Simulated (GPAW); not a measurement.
Consider BaP2Ru2 (I4/mmm).

```xyz
5
Lattice="-2.0184 2.0184 6.1546 2.0184 -2.0184 6.1546 2.0184 2.0184 -6.1546" Properties=species:S:1:pos:R:3 pbc="T T T"
Ba    0.0000    0.0000    0.0000
Ru    2.0184    0.0000    3.0773
Ru    0.0000    2.0184    3.0773
P     0.0000    0.0000    4.2069
P     0.0000    0.0000    8.1024
```

Absorber: atom 4, with 4 Ru at 2.31 Å (4-fold, site symmetry 4mm). Method: GPAW, LDA, excited-electron core hole (neutral cell), 20-atom cell with 6.8 Å between holes, 5×4×4 k points, dipole transitions, Gaussian full width 0.9 eV up to 4 eV, rising linearly to 3.5 eV at 25 eV.

What does the P K edge look like?

Main maxima up to 24 eV above the zero (height): 1.3 eV (1.92), 3.1 eV (1.42), 4.4 eV (1.85), 9.0 eV (1.12) and 17.0 eV (0.93). A K edge sees empty p states on the absorber. The total-energy difference is 2146.99 eV. One term is added: -15.84 eV, since the hole is spin-paired here and a spin-polarised one costs that much less in the free atom (computed apart). The photon energy is then 2131.15 eV. The functional leaves an error in such absolute values: in the free atom LDA prices this hole 8.5 eV below PBE (computed apart), and PBE is itself good to a few eV.

The P K spectrum (energy from the lowest empty level; intensity scaled to a mean of 1 over the first 20 eV; polarised curves are means over the symmetry-equivalent atoms):

```
E (eV)  isotropic  ε ⊥ c  ε ∥ c
 -2.00       0.00   0.00   0.00
 -1.25       0.00   0.00   0.00
 -0.50       0.07   0.05   0.11
  0.25       0.61   0.54   0.73
  1.00       1.65   1.89   1.17
  1.75       1.52   1.52   1.50
  2.50       1.22   1.10   1.46
  3.25       1.40   1.50   1.20
  4.00       1.70   1.88   1.34
  4.75       1.65   1.89   1.16
  5.50       0.83   0.94   0.61
  6.25       0.67   0.59   0.84
  7.00       0.90   0.81   1.09
  7.75       1.01   1.01   1.00
  8.50       1.09   1.18   0.92
  9.25       1.12   1.25   0.85
 10.00       0.99   1.06   0.84
 10.75       0.74   0.72   0.78
 11.50       0.68   0.62   0.80
 12.25       0.75   0.70   0.86
 13.00       0.81   0.79   0.85
 13.75       0.82   0.84   0.79
 14.50       0.82   0.86   0.73
 15.25       0.83   0.87   0.75
 16.00       0.88   0.91   0.83
 16.75       0.92   0.94   0.89
 17.50       0.91   0.93   0.86
 18.25       0.84   0.85   0.80
 19.00       0.75   0.75   0.76
 19.75       0.69   0.66   0.74
 20.50       0.65   0.62   0.72
 21.25       0.64   0.61   0.71
 22.00       0.64   0.61   0.71
 22.75       0.63   0.59   0.71
 23.50       0.63   0.58   0.72
 24.25       0.63   0.58   0.73
 25.00       0.64   0.61   0.72
 25.75       0.66   0.65   0.69
 26.50       0.68   0.70   0.65
 27.25       0.70   0.74   0.62
 28.00       0.72   0.77   0.61
 28.75       0.73   0.78   0.62
 29.50       0.75   0.78   0.68
 30.25       0.77   0.78   0.76
 31.00       0.81   0.80   0.83
 31.75       0.86   0.85   0.89
```

The structure is a computed Materials Project entry and may be a hypothetical form.

Measured cost of the runs behind these results (GPAW, LDA, BaP2Ru2, cutoff 430 eV), all on 4 MPI ranks of Arm Neoverse V2, shared host:

| run | atoms | k-mesh | spectrum's k-mesh | empty bands | core hole | wall time |
| --- | --- | --- | --- | --- | --- | --- |
| SCF | 5 | 9×9×9 | – | – | – | 69 s |
| core-level spectrum | 20 | 4×3×3 | 5×4×4 | 281 | XCH | 19 min |

[Banner, clock and machine lines of the logs are left out without a mark of their own.]

[Logs are printed without paths, hosts, clocks, repeated set-up lines and the standing remarks that a program may print on its own settings, such as how far it seeks lower states.]

[Hosts, paths, dates, database ids (printed as entryN), source tags and the programs' standing remarks are cut or masked in the printed files.]

[Lists of maxima count a maximum above −3 eV only where it reaches 4 % of the highest in the window and stands out from its surroundings by 2 % of it (1.5 % where it reaches 55 %); shoulders and weaker maxima are passed over, and of the rest the first, up to two pre-edge ones and the few strongest are named.]
